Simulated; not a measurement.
# InP: band edges against volume, part 2 of 4

How does the volume move the gap of InP?

DFT LDA, scalar-relativistic, plane waves, PAW.

So far, gap on the ground-state mesh (eV): step 2 (the cell as tabulated) 0.482; step 3 (another volume, V/V0 1.06) 0.166; step 4 (band mesh and path, band mesh 14×14×14, V/V0 1.06) 0.166.

The database entry behind the starting cell differs from later determinations by our own check (0.1 to 0.3 % short, probably kX units), so it need not match the best structure at ambient conditions.

## (5) Curvature at the band edges, V/V0 1.06

Central differences along 13 directions give the curvature at each extremum. Two step lengths are used, which the caption names.

The input, input.yaml:

```yaml
crystal:
  lattice:
    - [0.0, 2.9879753761, 2.9879753761]
    - [2.9879753761, 0.0, 2.9879753761]
    - [2.9879753761, 2.9879753761, 0.0]
  atoms:
    - { symbol: In, position: [0.0, 0.0, 0.0] }
    - { symbol: P, position: [0.75, 0.75, 0.75] }
kpoints:
  mp_grid: { grid: [10, 10, 10] }
hamiltonian:
  xc: lda
scf:
  occupations: { method: gaussian, width: 0.01 }
  n_extra_bands: 8
output:
  eigenvalues: true
  eigenstates:
    kpoints:
      - [0.0, 0.0, 0.0]
      - [0.0, 0.003804408, 0.003804408]
      - [0.003804408, 0.0, 0.003804408]
      - [0.003804408, 0.003804408, 0.0]
      - [0.002690123, 0.002690123, 0.005380246]
      - [-0.002690123, 0.002690123, 0.0]
      - [0.002690123, 0.005380246, 0.002690123]
      - [-0.002690123, 0.0, 0.002690123]
      [... 98 more points cut here ...]
checkpoint:
  read: start.run
  write: ck
  compress: false
  write_wavefunctions: false
  write_every: 100000
```

The run is started by

```sh
dft run input.yaml --threads 4 --pin off --max-ram 8192MiB --backend cpu --events-out ev --progress --plain --runs-dir out
```

Numbers of over 12 decimals in the logs are rounded to 6 here.

Log:

```text
[...]
Crystal: 2 atoms, lattice volume = 53.353 Å³
Basis set: ecut = 420 eV, 1037 PW (Γ)
Bands: 17, of which v1, the nominal top of the filled ones, is band 9 counted from 1 (8 counted from 0)
Symmetry: 24 space group operations
[...]
k-points: 47 of 1000 (time reversal used)
[...]
SCF iter   3: F=-6183.493609 eV  HF=-6183.493609 eV  |F-HF|=9.00e-11  |Δ(HF+E_count)|=   1.51e-9  Δρ=7.49e-7  dr2=2.55e-10  ethr=2.05e-11  ⟨swp⟩=1.1  Hψ=2084  notcnv=0
SCF 1 converged in 3 iterations: F = -6183.493609 eV  dr2 = 2.55e-10
[...]
SCF converged after 3 iterations
Free energy (F): -6183.493609 eV
[...]
Internal energy: -6183.493609 eV  (E = F + TS)
E sigma→0 (E₀):  -6183.493609 eV
Fermi energy:    6.107120 eV
[...]
--- Band table (eV; the first three rows and the last of 47) ---
  k-point 0: bands = [... 5 lower, -5.1493, 6.0239, 6.0239, 6.0239, 6.1896, 9.9780, 9.9780, 9.9780, ... 4 higher]
  k-point 1: bands = [... 5 lower, -5.0438, 4.7440, 5.9085, 5.9085, 7.1311, 10.0081, 10.1536, 10.1536, ... 4 higher]
  k-point 2: bands = [... 5 lower, -4.7407, 3.2980, 5.6457, 5.6457, 7.4904, 10.5108, 10.5108, 10.5325, ... 4 higher]
  k-point 46: bands = [... 5 lower, -2.9207, 0.5122, 3.3076, 3.3479, 9.6777, 9.7627, 11.8589, 12.3859, ... 4 higher]
```

It took 1.2 s on 4 threads of Intel Xeon 6975P-C (Granite Rapids), shared host; peak memory 0.51 GiB.

This step gave:

```yaml
gap: 0.1657 eV
least_direct_gap_at_the_extrema: 0.1657 eV
```

Principal masses from central differences at 0.008 and 0.03 1/Å; none where several bands meet, where no mass tensor could be fitted or where the gap at the point is too small for a parabola. Band extrema:

```
      band  point  k1  k2  k3  valleys in the zone  degeneracy  E - E_VBM (eV)  direct gap there (eV)  m1 (m_e)  m2 (m_e)  m3 (m_e)  DOS mass of one valley (m_e)  conductivity mass (m_e)  non-parabolicity (1/eV)
conduction      Γ   0   0   0                    1           1          0.1657                 0.1657    0.0151    0.0151    0.0151                        0.0151                   0.0151                      5.1
   valence      Γ   0   0   0                    1           3               0                 0.1657         -         -         -                             -                        -                        -
```

Cartesian directions of the cell. Directional masses, by row:

```
      band  point  branch from the edge  offset from the edge (eV)  m along 100 (m_e)  m along 010 (m_e)  m along 001 (m_e)  m along 110 (m_e)  m along 101 (m_e)  m along 011 (m_e)  m along 111 (m_e)
conduction      Γ                     1                          0             0.0151             0.0151             0.0151             0.0151             0.0151             0.0151             0.0151
   valence      Γ                     1                          0              0.452              0.452              0.452               2.61               2.61               2.61               1.01
   valence      Γ                     2                          0              0.452              0.452              0.452              0.452              0.452              0.452               1.01
   valence      Γ                     3                          0             0.0151             0.0151             0.0151             0.0147             0.0147             0.0147             0.0146
```

Band alignment, in eV, zero at the valence-band maximum:

```
              energy (eV)
conduction Γ         0.17
   valence Γ         0.00
   valence Γ         0.00
   valence Γ         0.00
```

At V/V0 = 1.06 the gap is 0.17 eV, from Γ to Γ.

## (6) Another volume, V/V0 1.03

The next volume of the series.

The cell differs from the one that the last finished run ended in (a 4.226 → 4.185 Å, b 4.226 → 4.185 Å, c 4.226 → 4.185 Å).

The input, input.yaml:

```yaml
crystal:
  lattice:
    - [0.0, 2.9595167386, 2.9595167386]
    - [2.9595167386, 0.0, 2.9595167386]
    - [2.9595167386, 2.9595167386, 0.0]
  atoms:
    - { symbol: In, position: [0.0, 0.0, 0.0] }
    - { symbol: P, position: [0.75, 0.75, 0.75] }
kpoints:
  mp_grid: { grid: [10, 10, 10] }
hamiltonian:
  xc: lda
scf:
  occupations: { method: gaussian, width: 0.02 }
output:
  forces: true
  stress: true
  eigenvalues: true
```

Log:

```text
[...]
Crystal: 2 atoms, lattice volume = 51.843 Å³
Basis set: ecut = 420 eV, 965 PW (Γ)
Bands: 13, of which v1, the nominal top of the filled ones, is band 9 counted from 1 (8 counted from 0)
Symmetry: 24 space group operations
[...]
k-points: 47 of 1000 (time reversal used)
[...]
--- Band table (eV; the first three rows and the last of 47) ---
  k-point 0: bands = [... 5 lower, -4.9873, 6.3713, 6.3713, 6.3713, 6.6930, 10.3293, 10.3293, 10.3293]
  k-point 1: bands = [... 5 lower, -4.8768, 5.1176, 6.2499, 6.2499, 7.5866, 10.3731, 10.5117, 10.5117]
  k-point 2: bands = [... 5 lower, -4.5590, 3.6239, 5.9749, 5.9749, 7.9289, 10.8797, 10.8797, 10.9408]
  k-point 46: bands = [... 5 lower, -2.6290, 0.7484, 3.5430, 3.5756, 10.0306, 10.1988, 12.2871, 12.7680]
[key lines of the parts left out:]
SCF converged after 6 iterations
Free energy (F): -6183.529277 eV
Fermi energy:    6.532838 eV
P = ⅓ Tr σ = -3.0049 GPa (-30.049 kbar)
```

Run time: 0.52 s. Hardware: 4 threads; peak memory 0.49 GiB; 1.6 s of CPU time.

The run ends at a pressure of -3.00 GPa.

## (7) Band mesh and path, band mesh 14×14×14, V/V0 1.03

input.yaml, the sections that differ from step 6:

```yaml
kpoints:
  mp_grid: { grid: [10, 10, 10] }
  band_path:
    path:
      - [[0.0, 0.0, 0.0], [-0.5, -0.5, 0.0], [-0.375, -0.375, 0.25]]
      - [[-0.375, 0.0, 0.375], [0.0, 0.0, 0.0], [0.0, 0.0, 0.5], [-0.5, -0.25, 0.25], [-0.5, -0.5, 0.0]]
    npoints: 8
scf:
  occupations: { method: gaussian, width: 0.01 }
  n_extra_bands: 8
output:
  eigenvalues: true
  boltztrap: { nscf_kmesh: [14, 14, 14] }
checkpoint:
  read: start.run
  write: ck
  compress: false
  write_wavefunctions: false
  write_every: 100000
# crystal, hamiltonian: as in step 6
```

Log:

```text
[...]
Crystal: 2 atoms, lattice volume = 51.843 Å³
Basis set: ecut = 420 eV, 965 PW (Γ)
Bands: 17, of which v1, the nominal top of the filled ones, is band 9 counted from 1 (8 counted from 0)
Symmetry: 24 space group operations
[...]
k-points: 47 of 1000 (time reversal used)
[...]
--- Band table (eV; the first three rows and the last of 47) ---
  k-point 0: bands = [... 5 lower, -4.9872, 6.3714, 6.3714, 6.3714, 6.6930, 10.3294, 10.3294, 10.3294, ... 4 higher]
  k-point 1: bands = [... 5 lower, -4.8767, 5.1177, 6.2500, 6.2500, 7.5867, 10.3731, 10.5117, 10.5117, ... 4 higher]
  k-point 2: bands = [... 5 lower, -4.5590, 3.6239, 5.9750, 5.9750, 7.9289, 10.8797, 10.8797, 10.9409, ... 4 higher]
  k-point 46: bands = [... 5 lower, -2.6289, 0.7484, 3.5431, 3.5757, 10.0307, 10.1988, 12.2871, 12.7680, ... 4 higher]
[key lines of the parts left out:]
SCF converged after 3 iterations
Free energy (F): -6183.529277 eV
Fermi energy:    6.532391 eV
```

Wall time 1.3 s (4 threads); peak memory 0.51 GiB; 4.4 s of CPU time.

## (8) Curvature at the band edges, V/V0 1.03

input.yaml, the sections that differ from step 7:

```yaml
kpoints:
  mp_grid: { grid: [10, 10, 10] }
output:
  eigenvalues: true
  eigenstates:
    kpoints:
      - [0.0, 0.0, 0.0]
      - [0.0, 0.003768174, 0.003768174]
      - [0.003768174, 0.0, 0.003768174]
      - [0.003768174, 0.003768174, 0.0]
      - [0.002664501, 0.002664501, 0.005329002]
      - [-0.002664501, 0.002664501, 0.0]
      - [0.002664501, 0.005329002, 0.002664501]
      - [-0.002664501, 0.0, 0.002664501]
      [... 151 more points cut here ...]
# crystal, hamiltonian, scf, checkpoint: as in step 7
```

Log:

```text
[...]
Crystal: 2 atoms, lattice volume = 51.843 Å³
Basis set: ecut = 420 eV, 965 PW (Γ)
Bands: 17, of which v1, the nominal top of the filled ones, is band 9 counted from 1 (8 counted from 0)
Symmetry: 24 space group operations
[...]
k-points: 47 of 1000 (time reversal used)
[...]
--- Band table (eV; the first three rows and the last of 47) ---
  k-point 0: bands = [... 5 lower, -4.9872, 6.3714, 6.3714, 6.3714, 6.6930, 10.3294, 10.3294, 10.3294, ... 4 higher]
  k-point 1: bands = [... 5 lower, -4.8767, 5.1177, 6.2500, 6.2500, 7.5867, 10.3731, 10.5117, 10.5117, ... 4 higher]
  k-point 2: bands = [... 5 lower, -4.5590, 3.6239, 5.9750, 5.9750, 7.9289, 10.8797, 10.8797, 10.9409, ... 4 higher]
  k-point 46: bands = [... 5 lower, -2.6289, 0.7484, 3.5431, 3.5757, 10.0307, 10.1988, 12.2871, 12.7680, ... 4 higher]
[key lines of the parts left out:]
SCF converged after 3 iterations
Free energy (F): -6183.529277 eV
Fermi energy:    6.532391 eV
```

The job ended after 1.4 s (4 threads; peak memory 0.51 GiB; 4.8 s of CPU time).

At V/V0 = 1.03 the gap is 0.32 eV, from Γ to Γ, against 0.17 eV (Γ to Γ) at 1.06.

## (9) Another volume, V/V0 0.97

The next volume of the series.

The cell differs from the one that the last finished run ended in (a 4.185 → 4.102 Å, b 4.185 → 4.102 Å, c 4.185 → 4.102 Å).

The input, input.yaml:

```yaml
crystal:
  lattice:
    - [0.0, 2.9008969659, 2.9008969659]
    - [2.9008969659, 0.0, 2.9008969659]
    - [2.9008969659, 2.9008969659, 0.0]
  atoms:
    - { symbol: In, position: [0.0, 0.0, 0.0] }
    - { symbol: P, position: [0.75, 0.75, 0.75] }
kpoints:
  mp_grid: { grid: [10, 10, 10] }
hamiltonian:
  xc: lda
scf:
  occupations: { method: gaussian, width: 0.02 }
output:
  forces: true
  stress: true
  eigenvalues: true
```

Log:

```text
[...]
Crystal: 2 atoms, lattice volume = 48.823 Å³
Basis set: ecut = 420 eV, 941 PW (Γ)
Bands: 13, of which v1, the nominal top of the filled ones, is band 9 counted from 1 (8 counted from 0)
Symmetry: 24 space group operations
[...]
k-points: 47 of 1000 (time reversal used)
[...]
--- Band table (eV; the first three rows and the last of 47) ---
  k-point 0: bands = [... 5 lower, -4.6362, 7.1360, 7.1360, 7.1360, 7.7833, 11.0917, 11.0917, 11.0917]
  k-point 1: bands = [... 5 lower, -4.5145, 5.9215, 7.0012, 7.0012, 8.5882, 11.1687, 11.2892, 11.2892]
  k-point 2: bands = [... 5 lower, -4.1644, 4.3304, 6.6987, 6.6987, 8.8825, 11.6806, 11.6806, 11.8342]
  k-point 46: bands = [... 5 lower, -1.9886, 1.2646, 4.0599, 4.0734, 10.7991, 11.1346, 13.2119, 13.6075]
[key lines of the parts left out:]
SCF converged after 6 iterations
Free energy (F): -6183.550796 eV
Fermi energy:    7.459999 eV
P = ⅓ Tr σ = 0.9494 GPa (9.494 kbar)
```

The job ended after 0.54 s (4 threads; peak memory 0.5 GiB; 1.6 s of CPU time).

The run ends at a pressure of 0.95 GPa.

## (10) Bands over the whole zone, band mesh 14×14×14, V/V0 0.97

input.yaml, the sections that differ from step 9:

```yaml
kpoints:
  mp_grid: { grid: [10, 10, 10] }
  band_path:
    path:
      - [[0.0, 0.0, 0.0], [-0.5, -0.5, 0.0], [-0.375, -0.375, 0.25]]
      - [[-0.375, 0.0, 0.375], [0.0, 0.0, 0.0], [0.0, 0.0, 0.5], [-0.5, -0.25, 0.25], [-0.5, -0.5, 0.0]]
    npoints: 8
scf:
  occupations: { method: gaussian, width: 0.01 }
  n_extra_bands: 8
output:
  eigenvalues: true
  boltztrap: { nscf_kmesh: [14, 14, 14] }
checkpoint:
  read: start.run
  write: ck
  compress: false
  write_wavefunctions: false
  write_every: 100000
# crystal, hamiltonian: as in step 9
```

Log:

```text
[...]
Crystal: 2 atoms, lattice volume = 48.823 Å³
Basis set: ecut = 420 eV, 941 PW (Γ)
Bands: 17, of which v1, the nominal top of the filled ones, is band 9 counted from 1 (8 counted from 0)
Symmetry: 24 space group operations
[...]
k-points: 47 of 1000 (time reversal used)
[...]
--- Band table (eV; the first three rows and the last of 47) ---
  k-point 0: bands = [... 5 lower, -4.6362, 7.1360, 7.1360, 7.1360, 7.7833, 11.0917, 11.0917, 11.0917, ... 4 higher]
  k-point 1: bands = [... 5 lower, -4.5145, 5.9215, 7.0012, 7.0012, 8.5881, 11.1687, 11.2892, 11.2892, ... 4 higher]
  k-point 2: bands = [... 5 lower, -4.1644, 4.3304, 6.6987, 6.6987, 8.8825, 11.6806, 11.6806, 11.8342, ... 4 higher]
  k-point 46: bands = [... 5 lower, -1.9886, 1.2646, 4.0599, 4.0734, 10.7991, 11.1346, 13.2119, 13.6075, ... 4 higher]
[key lines of the parts left out:]
SCF converged after 3 iterations
Free energy (F): -6183.550796 eV
Fermi energy:    7.459740 eV
```

Wall time 1.3 s (4 threads); peak memory 0.5 GiB; 4.4 s of CPU time.

## (11) Curvature at the band edges, V/V0 0.97

input.yaml, the sections that differ from step 10:

```yaml
kpoints:
  mp_grid: { grid: [10, 10, 10] }
output:
  eigenvalues: true
  eigenstates:
    kpoints:
      - [0.0, 0.0, 0.0]
      - [0.0, 0.003693537, 0.003693537]
      - [0.003693537, 0.0, 0.003693537]
      - [0.003693537, 0.003693537, 0.0]
      - [0.002611725, 0.002611725, 0.00522345]
      - [-0.002611725, 0.002611725, 0.0]
      - [0.002611725, 0.00522345, 0.002611725]
      - [-0.002611725, 0.0, 0.002611725]
      [... 204 more points cut here ...]
# crystal, hamiltonian, scf, checkpoint: as in step 10
```

Log:

```text
[...]
Crystal: 2 atoms, lattice volume = 48.823 Å³
Basis set: ecut = 420 eV, 941 PW (Γ)
Bands: 17, of which v1, the nominal top of the filled ones, is band 9 counted from 1 (8 counted from 0)
Symmetry: 24 space group operations
[...]
k-points: 47 of 1000 (time reversal used)
[...]
--- Band table (eV; the first three rows and the last of 47) ---
  k-point 0: bands = [... 5 lower, -4.6362, 7.1360, 7.1360, 7.1360, 7.7833, 11.0917, 11.0917, 11.0917, ... 4 higher]
  k-point 1: bands = [... 5 lower, -4.5145, 5.9215, 7.0012, 7.0012, 8.5881, 11.1687, 11.2892, 11.2892, ... 4 higher]
  k-point 2: bands = [... 5 lower, -4.1644, 4.3304, 6.6987, 6.6987, 8.8825, 11.6806, 11.6806, 11.8342, ... 4 higher]
  k-point 46: bands = [... 5 lower, -1.9886, 1.2646, 4.0599, 4.0734, 10.7991, 11.1346, 13.2119, 13.6075, ... 4 higher]
[key lines of the parts left out:]
SCF converged after 3 iterations
Free energy (F): -6183.550796 eV
Fermi energy:    7.459740 eV
```

Run time: 1.6 s. Hardware: 4 threads; peak memory 0.5 GiB.

Principal masses from central differences at 0.008 and 0.03 1/Å; none where several bands meet, where no mass tensor could be fitted or where the gap at the point is too small for a parabola. Band extrema:

```
      band  point  k1    k2    k3  valleys in the zone  degeneracy  E - E_VBM (eV)  direct gap there (eV)  m1 (m_e)  m2 (m_e)  m3 (m_e)  DOS mass of one valley (m_e)  conductivity mass (m_e)  non-parabolicity (1/eV)
conduction      Γ   0     0     0                    1           1          0.6473                 0.6473    0.0507    0.0507    0.0507                        0.0507                   0.0507                      1.6
conduction      L   0     0  -0.5                    4           1           1.381                  2.417     0.134     0.134      2.16                         0.339                    0.195                        -
conduction      X   0  -0.5  -0.5                    3           1            1.55                  4.013     0.252     0.252      2.38                         0.533                    0.359                        -
   valence      Γ   0     0     0                    1           3               0                 0.6473         -         -         -                             -                        -                        -
```

At V/V0 = 0.97 the gap is 0.65 eV, from Γ to Γ, against 0.32 eV (Γ to Γ) at 1.03.

## (12) Another volume, V/V0 0.94

The next volume of the series.

The cell differs from the one that the last finished run ended in (a 4.102 → 4.060 Å, b 4.102 → 4.060 Å, c 4.102 → 4.060 Å).

The input, input.yaml:

```yaml
crystal:
  lattice:
    - [0.0, 2.8706770916, 2.8706770916]
    - [2.8706770916, 0.0, 2.8706770916]
    - [2.8706770916, 2.8706770916, 0.0]
  atoms:
    - { symbol: In, position: [0.0, 0.0, 0.0] }
    - { symbol: P, position: [0.75, 0.75, 0.75] }
kpoints:
  mp_grid: { grid: [10, 10, 10] }
hamiltonian:
  xc: lda
scf:
  occupations: { method: gaussian, width: 0.02 }
output:
  forces: true
  stress: true
  eigenvalues: true
  write_density: true
  write_potential: true
  elf: true
  volumetric_format: npy
```

Log:

```text
[...]
Crystal: 2 atoms, lattice volume = 47.313 Å³
Basis set: ecut = 420 eV, 941 PW (Γ)
Bands: 13, of which v1, the nominal top of the filled ones, is band 9 counted from 1 (8 counted from 0)
Symmetry: 24 space group operations
[...]
k-points: 47 of 1000 (time reversal used)
[...]
--- Band table (eV; the first three rows and the last of 47) ---
  k-point 0: bands = [... 5 lower, -4.4453, 7.5579, 7.5579, 7.5579, 8.3744, 11.5064, 11.5064, 11.5064]
  k-point 1: bands = [... 5 lower, -4.3172, 6.3560, 7.4155, 7.4155, 9.1376, 11.6036, 11.7123, 11.7123]
  k-point 2: bands = [... 5 lower, -3.9492, 4.7146, 7.0975, 7.0975, 9.4009, 12.1165, 12.1165, 12.3240]
  k-point 46: bands = [... 5 lower, -1.6363, 1.5476, 4.3445, 4.3461, 11.2186, 11.6371, 13.7121, 14.0699]
[key lines of the parts left out:]
SCF converged after 6 iterations
Free energy (F): -6183.530185 eV
Fermi energy:    7.966414 eV
P = ⅓ Tr σ = 3.4989 GPa (34.989 kbar)
```

Elapsed: 0.67 s, on 4 threads; peak memory 0.5 GiB; 2 s of CPU time.

The run ends at a pressure of 3.50 GPa.

(Continued in part 3 of 4.)

[Launcher and loader lines and one remark on files are left out of these logs.]

[Logs are printed without paths, hosts, clocks, repeated set-up lines and the standing remarks that a program may print on its own settings, such as how far it seeks lower states.]

[Hosts, paths, dates, database ids (printed as entryN), source tags and the programs' standing remarks are cut or masked in the printed files.]
